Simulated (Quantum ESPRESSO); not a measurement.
# BP (F-43m): phonons by level of theory, part 2 of 3

Aim: how far do the phonons of BP (F-43m) hang on the functional and the potentials?

Quantum ESPRESSO 7.5; DFT LDA, scalar-relativistic, plane waves, PseudoDojo norm-conserving pseudopotentials.

So far, mean static dielectric tensor (ions relaxed, fixed cell): step 6 (modes with the sum rule) 9.33; step 11 (PBE PseudoDojo norm-conserving, cell volume +4.1 %) 9.25; step 17 (PBE D3(BJ) GBRV ultrasoft, cutoff 40 Ry) 9.30.

## Step 18: Check by a frozen phonon, PBE+D3(BJ), GBRV ultrasoft

File frozen.in:

```
 &control
    calculation='scf',
    prefix='x',
    outdir='./tmp',
    pseudo_dir='./pseudo',
    tprnfor=.true.,
 /
 &system
    ibrav=0,
    nat=2,
    ntyp=2,
    ecutwfc=40.0,
    ecutrho=240.0,
    occupations='fixed',
    nbnd=6,
    vdw_corr='grimme-d3',
    dftd3_version=4,
    dftd3_threebody=.false.,
 /
 &electrons
    conv_thr=1.0d-11,
    mixing_beta=0.7,
    electron_maxstep=100,
 /
ATOMIC_SPECIES
 B      10.8100  B.upf
 P      30.9738  P.upf
CELL_PARAMETERS angstrom
    -2.252654769    0.000000000    2.252654769
     0.000000000    2.252654769    2.252654769
    -2.252654769    2.252654769    0.000000000
ATOMIC_POSITIONS crystal
 B     -0.003329405   0.003329405  -0.003329405
 P      0.251161864   0.248838136   0.251161864
K_POINTS automatic
 12 12 12 0 0 0
```

On the command line:

```bash
> OMP_NUM_THREADS=1 mpirun -n 4 pw.x -nk 4 -in frozen.in > frozen.out
```

Run time: 9.7 s. Hardware: 4 MPI ranks of Arm Neoverse N1, shared host.

Read from the output:

```
gap on the k-mesh              : 1.054 eV
frequency from the forces      : 822 cm⁻¹
frequency from linear response : 821.8 cm⁻¹
```

The forces give 822.0 cm⁻¹ against 821.8 cm⁻¹ from linear response after the sum rule and 822.5 cm⁻¹ before it.

## Step 19: Relaxing the cell and atoms, Wu-Cohen GGA, GBRV ultrasoft

The potential files stay those of the level before; they were made for another functional, which input_dft overrides.

This step: DFT Wu-Cohen GGA, scalar-relativistic, plane waves, GBRV ultrasoft pseudopotentials (Quantum ESPRESSO 7.5).

File relax.in:

```
 &control
    calculation='vc-relax',
    prefix='x',
    outdir='./tmp',
    pseudo_dir='./pseudo',
    tprnfor=.true.,
    tstress=.true.,
    forc_conv_thr=2.0d-05,
    etot_conv_thr=1.0d-07,
    nstep=40,
 /
 &system
    ibrav=0,
    nat=2,
    ntyp=2,
    ecutwfc=48,
    ecutrho=288.0,
    input_dft='wc',
    occupations='fixed',
    nbnd=6,
 /
 &electrons
    conv_thr=1.0d-11,
    mixing_beta=0.7,
    electron_maxstep=100,
 /
 &ions
 /
 &cell
    press_conv_thr=0.2,
 /
ATOMIC_SPECIES
 B      10.8100  B.upf
 P      30.9738  P.upf
CELL_PARAMETERS angstrom
    -2.243535134    0.000000000    2.243535134
     0.000000000    2.243535134    2.243535134
    -2.243535134    2.243535134    0.000000000
ATOMIC_POSITIONS crystal
 B      0.000000000   0.000000000   0.000000000
 P      0.250000000   0.250000000   0.250000000
K_POINTS automatic
 12 12 12 0 0 0
```

On the command line:

```bash
> OMP_NUM_THREADS=1 mpirun -n 4 pw.x -nk 4 -in relax.in > relax.out
```

The job ended after 28 s (4 MPI ranks).

The steps of the relaxation:

```
step  energy less that of the first step (eV)  largest force (eV/Å)  pressure (GPa)  volume (Å³)
   1                                   0.0000                0.0000            4.12        22.59
   2                                  -0.0067                0.0000            0.41        23.06
   3                                  -0.0067                0.0000            0.01        23.12
   4                                  -0.0067                0.0000            0.00        23.12
   5                                  -0.0069                0.0000            0.00        23.12
```

```
conventional cell, symmetrised  before  after  change
                         a (Å)   4.487  4.522  +0.8 %
                         b (Å)   4.487  4.522  +0.8 %
                         c (Å)   4.487  4.522  +0.8 %
              volume (Å³/atom)   11.29  11.56  +2.4 %
```

The relaxed structure:

```xyz
2
Lattice="-2.2610 0.0000 2.2610 0.0000 2.2610 2.2610 -2.2610 2.2610 0.0000" Properties=species:S:1:pos:R:3 pbc="T T T"
B     0.0000    0.0000    0.0000
P    -1.1305    1.1305    1.1305
```

Numbers from this step:

| Quantity | Value |
| --- | --- |
| volume per atom | 11.56 Å³ |
| pressure | -0.004 GPa |
| gap on the k-mesh | 1.128 eV |

The volume changes by +2.4 % from the cell with which this run began.

## Step 20: Ground state, Wu-Cohen GGA, GBRV ultrasoft

File scf.in:

```
 &control
    calculation='scf',
    prefix='x',
    outdir='./tmp',
    pseudo_dir='./pseudo',
    tprnfor=.true.,
    tstress=.true.,
 /
 &system
    ibrav=0,
    nat=2,
    ntyp=2,
    ecutwfc=40.0,
    ecutrho=240.0,
    input_dft='wc',
    occupations='fixed',
    nbnd=6,
 /
 &electrons
    conv_thr=1.0d-12,
    mixing_beta=0.7,
    electron_maxstep=100,
 /
ATOMIC_SPECIES
 B      10.8100  B.upf
 P      30.9738  P.upf
CELL_PARAMETERS angstrom
    -2.261032211    0.000000000    2.261032211
     0.000000000    2.261032211    2.261032211
    -2.261032211    2.261032211    0.000000000
ATOMIC_POSITIONS crystal
 B      0.000000000   0.000000000   0.000000000
 P      0.250000000   0.250000000   0.250000000
K_POINTS automatic
 12 12 12 0 0 0
```

On the command line:

```bash
> OMP_NUM_THREADS=1 mpirun -n 4 pw.x -nk 4 -in scf.in > scf.out
```

The job ended after 5.8 s (4 MPI ranks; 23 s of CPU time).

Read from the output:

```yaml
pressure: 0.02200 GPa
```

## Step 21: Linear response at Γ, Wu-Cohen GGA, GBRV ultrasoft

It starts from a fresh copy of the ground state of step 20.

File ph.in:

```
phonons
 &inputph
    prefix='x',
    outdir='./tmp',
    fildyn='g.dyn',
    tr2_ph=1.0d-18,
    epsil=.true.,
 /
0.000000000000 0.000000000000 0.000000000000
```

On the command line:

```bash
> OMP_NUM_THREADS=1 mpirun -n 4 ph.x -nk 4 -in ph.in > ph.out
```

The job ended after 47 s (4 MPI ranks).

Numbers from this step:

```yaml
miss_of_the_charge_sum_rule: 0.003540 e
largest_acoustic_frequency_at_the_zone_centre_before_the_sum_rule: 8.04 cm⁻¹
highest_optical_zone_centre_mode_no_lo_to_term: 809.6 cm⁻¹
lowest_optical_zone_centre_mode: 809.6 cm⁻¹
mean_high_frequency_dielectric_constant: 9.324
largest_born_charge_in_size_third_of_the_trace: 0.5654 e
```

Born charge (rows field, columns displacement), before the sum rule (e), principal values of the symmetric part by kind of site:

```csv
atom,atoms with these values,low,middle,high,mean
B1,1,-0.5654,-0.5654,-0.5654,-0.5654
P2,1,0.5618,0.5618,0.5618,0.5618
```

In full for B1:

```
-0.5654  0.0000  0.0000
 0.0000 -0.5654  0.0000
 0.0000  0.0000 -0.5654
```

The acoustic modes at Γ come out as far as 8.0 cm⁻¹ from zero, where they should vanish, a small numerical error; the Born charges miss their sum rule by 0.0035 e, which is good.

## Step 22: Zone-centre analysis, Wu-Cohen GGA, GBRV ultrasoft

File dynmat.in:

```
 &input
    fildyn='g.dyn',
    asr='simple',
    fileig='dynmat.eig',
    lperm=.true.,
 /
```

On the command line:

```bash
> dynmat.x -in dynmat.in > dynmat.out
```

Elapsed: 0.48 s, on 1 thread.

This step gave:

```
highest optical zone-centre mode (no LO-TO term) : 809.5 cm⁻¹
lowest optical zone-centre mode                  : 809.5 cm⁻¹
mean static dielectric constant                  : 9.453
```

Unit eigenvectors of the mass-weighted matrix after the sum rule; no LO-TO term. The modes at Γ (shares of kinetic energy by element, %):

```csv
mode,frequency (cm⁻¹),symmetry,B %,P %
1,0.0,acoustic,26,74
2,0.0,acoustic,26,74
3,0.0,acoustic,26,74
4,809.5,T2,74,26
5,809.5,T2,74,26
6,809.5,T2,74,26
```

With Wu-Cohen GGA and GBRV ultrasoft the highest optical mode lies at 810 cm⁻¹, -1.4 % from the first level, in a cell 2.4 % larger.

## Step 23: Check by a frozen phonon, Wu-Cohen GGA, GBRV ultrasoft

File frozen.in:

```
 &control
    calculation='scf',
    prefix='x',
    outdir='./tmp',
    pseudo_dir='./pseudo',
    tprnfor=.true.,
 /
 &system
    ibrav=0,
    nat=2,
    ntyp=2,
    ecutwfc=40.0,
    ecutrho=240.0,
    input_dft='wc',
    occupations='fixed',
    nbnd=6,
 /
 &electrons
    conv_thr=1.0d-11,
    mixing_beta=0.7,
    electron_maxstep=100,
 /
ATOMIC_SPECIES
 B      10.8100  B.upf
 P      30.9738  P.upf
CELL_PARAMETERS angstrom
    -2.261032211    0.000000000    2.261032211
     0.000000000    2.261032211    2.261032211
    -2.261032211    2.261032211    0.000000000
ATOMIC_POSITIONS crystal
 B     -0.003317069   0.003317069  -0.003317069
 P      0.251157559   0.248842441   0.251157559
K_POINTS automatic
 12 12 12 0 0 0
```

On the command line:

```bash
> OMP_NUM_THREADS=1 mpirun -n 4 pw.x -nk 4 -in frozen.in > frozen.out
```

Wall time 9.9 s (4 MPI ranks); 39 s of CPU time.

Read from the output:

```yaml
gap_on_the_k_mesh: 0.9663 eV
frequency_from_the_forces: 809.4 cm⁻¹
frequency_from_linear_response: 809.5 cm⁻¹
```

The forces give 809.4 cm⁻¹ against 809.5 cm⁻¹ from linear response after the sum rule.

## Step 24: Relaxation, vdW-DF-cx, GBRV ultrasoft

The potential files stay those of the level before; they were made for another functional, which input_dft overrides.

This step: DFT vdW-DF-cx, scalar-relativistic, plane waves, GBRV ultrasoft pseudopotentials (Quantum ESPRESSO 7.5).

relax.in, as its differences from that of step 19:

```diff
@@ -17,3 +17,3 @@
     ecutrho=288.0,
-    input_dft='wc',
+    input_dft='vdw-df-cx',
     occupations='fixed',
```

On the command line:

```bash
> OMP_NUM_THREADS=1 mpirun -n 4 pw.x -nk 4 -in relax.in > relax.out
```

It took 66 s on 4 MPI ranks; 4.4 min of CPU time.

Relaxation path:

| step | energy less that of the first step (eV) | largest force (eV/Å) | pressure (GPa) | volume (Å³) |
| --- | --- | --- | --- | --- |
| 1 | 0.0000 | 0.0000 | 4.98 | 22.59 |
| 2 | -0.0097 | 0.0000 | 0.51 | 23.16 |
| 3 | -0.0099 | 0.0000 | 0.02 | 23.23 |
| 4 | -0.0099 | 0.0000 | 0.00 | 23.23 |
| 5 | -0.0100 | 0.0000 | 0.00 | 23.23 |

| conventional cell, symmetrised | before | after | change |
| --- | --- | --- | --- |
| a (Å) | 4.487 | 4.530 | +0.9 % |
| b (Å) | 4.487 | 4.530 | +0.9 % |
| c (Å) | 4.487 | 4.530 | +0.9 % |
| volume (Å³/atom) | 11.29 | 11.62 | +2.9 % |

The relaxed structure:

```
CELL_PARAMETERS angstrom
-2.26481 0.00000 2.26481
0.00000 2.26481 2.26481
-2.26481 2.26481 0.00000
ATOMIC_POSITIONS crystal
B 0.00000 0.00000 0.00000
P 0.25000 0.25000 0.25000
```

This step gave:

| Item | Value |
| --- | --- |
| volume per atom | 11.62 Å³ |
| pressure | -0.003000 GPa |
| gap on the k-mesh | 1.205 eV |

The volume changes by +2.9 % from the cell with which this run began.

## Step 25: Ground state, vdW-DF-cx, GBRV ultrasoft

scf.in, as its differences from that of step 20:

```diff
@@ -14,3 +14,3 @@
     ecutrho=240.0,
-    input_dft='wc',
+    input_dft='vdw-df-cx',
     occupations='fixed',
@@ -27,5 +27,5 @@
 CELL_PARAMETERS angstrom
-    -2.261032211    0.000000000    2.261032211
-     0.000000000    2.261032211    2.261032211
-    -2.261032211    2.261032211    0.000000000
+    -2.264806945    0.000000000    2.264806945
+     0.000000000    2.264806945    2.264806945
+    -2.264806945    2.264806945    0.000000000
 ATOMIC_POSITIONS crystal
```

On the command line:

```bash
> OMP_NUM_THREADS=1 mpirun -n 4 pw.x -nk 4 -in scf.in > scf.out
```

It took 37 s on 4 MPI ranks.

Read from the output:

```yaml
pressure: 0.01300 GPa
```

## Step 26: Linear response at Γ, vdW-DF-cx, GBRV ultrasoft

It starts from a fresh copy of the ground state of step 25.

ph.in is that of step 21.

On the command line:

```bash
> OMP_NUM_THREADS=1 mpirun -n 4 ph.x -nk 4 -in ph.in > ph.out
```

Run time: 1.7 min. Hardware: 4 MPI ranks; 6.8 min of CPU time.

This step gave:

```yaml
miss_of_the_charge_sum_rule: 0.003000 e
largest_acoustic_frequency_at_the_zone_centre_before_the_sum_rule: 34.91 cm⁻¹
highest_optical_zone_centre_mode_no_lo_to_term: 809.7 cm⁻¹
lowest_optical_zone_centre_mode: 809.7 cm⁻¹
mean_high_frequency_dielectric_constant: 9.246
largest_born_charge_in_size_third_of_the_trace: 0.5231 e
```

Born charge (rows field, columns displacement), before the sum rule (e), principal values of the symmetric part by kind of site:

| atom | atoms with these values | low | middle | high | mean |
| --- | --- | --- | --- | --- | --- |
| B1 | 1 | -0.5231 | -0.5231 | -0.5231 | -0.5231 |
| P2 | 1 | 0.5201 | 0.5201 | 0.5201 | 0.5201 |

In full for P2:

```
0.5201 0.0000 0.0000
0.0000 0.5201 0.0000
0.0000 0.0000 0.5201
```

The acoustic modes at Γ come out as far as 34.9 cm⁻¹ from zero, where they should vanish, a sizeable error of basis and grid or of the response kernel of this functional; the Born charges miss their sum rule by 0.0030 e, which is good.

## Step 27: Modes with the sum rule, vdW-DF-cx, GBRV ultrasoft

dynmat.in is that of step 22.

On the command line:

```bash
> dynmat.x -in dynmat.in > dynmat.out
```

Elapsed: 0.49 s, on 1 thread.

This step gave:

| Property | Result |
| --- | --- |
| highest optical zone-centre mode (no LO-TO term) | 807.5 cm⁻¹ |
| lowest optical zone-centre mode | 807.5 cm⁻¹ |
| mean static dielectric constant | 9.356 |

Unit eigenvectors of the mass-weighted matrix after the sum rule; no LO-TO term. The modes at Γ (shares of kinetic energy by element, %):

```csv
mode,frequency (cm⁻¹),symmetry,B %,P %
1,0.0,acoustic,26,74
2,0.0,acoustic,26,74
3,0.0,acoustic,26,74
4,807.5,T2,74,26
5,807.5,T2,74,26
6,807.5,T2,74,26
```

With vdW-DF-cx and GBRV ultrasoft the highest optical mode lies at 808 cm⁻¹, -1.7 % from the first level, in a cell 2.9 % larger.

## Step 28: A frozen mode, vdW-DF-cx, GBRV ultrasoft

File frozen.in:

```
 &control
    calculation='scf',
    prefix='x',
    outdir='./tmp',
    pseudo_dir='./pseudo',
    tprnfor=.true.,
 /
 &system
    ibrav=0,
    nat=2,
    ntyp=2,
    ecutwfc=40.0,
    ecutrho=240.0,
    input_dft='vdw-df-cx',
    occupations='fixed',
    nbnd=6,
 /
 &electrons
    conv_thr=1.0d-11,
    mixing_beta=0.7,
    electron_maxstep=100,
 /
ATOMIC_SPECIES
 B      10.8100  B.upf
 P      30.9738  P.upf
CELL_PARAMETERS angstrom
    -2.264806945    0.000000000    2.264806945
     0.000000000    2.264806945    2.264806945
    -2.264806945    2.264806945    0.000000000
ATOMIC_POSITIONS crystal
 B     -0.003311541   0.003311541  -0.003311541
 P      0.251155630   0.248844370   0.251155630
K_POINTS automatic
 12 12 12 0 0 0
```

On the command line:

```bash
> OMP_NUM_THREADS=1 mpirun -n 4 pw.x -nk 4 -in frozen.in > frozen.out
```

Wall time 41 s (4 MPI ranks); 2.8 min of CPU time.

Read from the output:

```yaml
gap_on_the_k_mesh: 1.043 eV
frequency_from_the_forces: 807.3 cm⁻¹
frequency_from_linear_response: 807.5 cm⁻¹
```

The forces give 807.3 cm⁻¹ against 807.5 cm⁻¹ from linear response after the sum rule and 809.7 cm⁻¹ before it.

## Step 29: Relaxation, LDA, JTH PAW

The potential files change with the level, under the same file names as before.

This step: DFT LDA, scalar-relativistic, plane waves, JTH PAW pseudopotentials (Quantum ESPRESSO 7.5).

relax.in, as its differences from that of step 24:

```diff
@@ -16,4 +16,3 @@
     ecutwfc=48,
-    ecutrho=288.0,
-    input_dft='vdw-df-cx',
+    ecutrho=240.0,
     occupations='fixed',
```

On the command line:

```bash
> OMP_NUM_THREADS=1 mpirun -n 4 pw.x -nk 4 -in relax.in > relax.out
```

It took 13 s on 4 MPI ranks.

Little changed from the start: no atom moved by 0.005 Å and no cell edge by 0.1 %.

Numbers from this step:

| Item | Value |
| --- | --- |
| volume per atom | 11.31 Å³ |
| pressure | 0 GPa |
| gap on the k-mesh | 1.145 eV |

(Part 2 of 3 ends here.)

[Host names and launcher messages were left out of these logs when they were recorded.]

[Logs are printed without paths, hosts, clocks, repeated set-up lines and the standing remarks that a program may print on its own settings, such as how far it seeks lower states.]

[Hosts, paths, dates, database ids (printed as entryN), source tags and the programs' standing remarks are cut or masked in the printed files.]
